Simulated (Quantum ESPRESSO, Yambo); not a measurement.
BeTe (F-43m), treated twice.

It takes space group F-43m (No. 216, cubic). Conventional cell: a = 5.663 Å, b = 5.663 Å, c = 5.663 Å, α = 90.00°, β = 90.00°, γ = 90.00°. Be has 4 Te at 2.45 Å nearest. Nearest to Te lie 4 Be at 2.45 Å. Farther neighbours and most contacts between anions are not listed.

```cif
data_structure
_symmetry_space_group_name_H-M 'P 1'
_symmetry_Int_Tables_number 1
_cell_length_a 4.0043
_cell_length_b 4.0043
_cell_length_c 4.0043
_cell_angle_alpha 60.000
_cell_angle_beta 60.000
_cell_angle_gamma 60.000
_cell_volume 45.40
loop_
_atom_site_label
_atom_site_type_symbol
_atom_site_fract_x
_atom_site_fract_y
_atom_site_fract_z
_atom_site_occupancy
Be1 Be 0.00000 0.00000 0.00000 1
Te2 Te 0.75000 0.75000 0.75000 1
```

The cell and positions are those that the Materials Project relaxed with its own functionals (PBE, PBE+U or r2SCAN), kept fixed. Spin-orbit coupling is left out unless a run names it.

The first (Yambo, G0W0 on PBE, norm-conserving files, 4×4×4 mesh, 117 bands, screening to 197.3 eV, Godby-Needs plasmon pole) moved the gap on the mesh from 2.03 eV to 2.81 eV.

What gap does the second give (Yambo, evGW0 on PBE, norm-conserving files, 4×4×4 mesh, 117 bands, screening to 197.3 eV, Godby-Needs plasmon pole, carried to self-consistency)?

2.90 eV, that is +0.09 eV from the first. Updating the levels in G widens the gap a little.

The 4×4×4 mesh is coarse for this cell, which bears on the long-range parts of exchange and screening.

The many-body steps are scalar-relativistic: spin-orbit coupling is not in them.

Wall times in the study that this comes from, which may hold more runs than are used here (PBE, BeTe, 2 atoms, cutoff 88 Ry), all on 4 MPI ranks of Arm Neoverse V2, shared host:

| program | run | k-mesh | bands | wall time |
| --- | --- | --- | --- | --- |
| Quantum ESPRESSO's pw.x | SCF | 6×6×6 | – | 5.6 s |
| Quantum ESPRESSO's pw.x | states at fixed density | 4×4×4 | 117 | 8.1 s |

Each time is that of one step. Some steps read the files of earlier runs, which need not all be listed here.

[Paths, hosts, dates, memory and timing lines, banners, echoed tables and standing remarks are left out of the program output.]

[Logs are printed without paths, hosts, clocks, repeated set-up lines and the standing remarks that a program may print on its own settings, such as how far it seeks lower states.]

[Runs of the session that timed out or met a known fault of the program may be left out.]

[Hosts, paths, dates, database ids (printed as entryN), source tags and the programs' standing remarks are cut or masked in the printed files.]

[This study's Quantum ESPRESSO runs used version 7.5.]
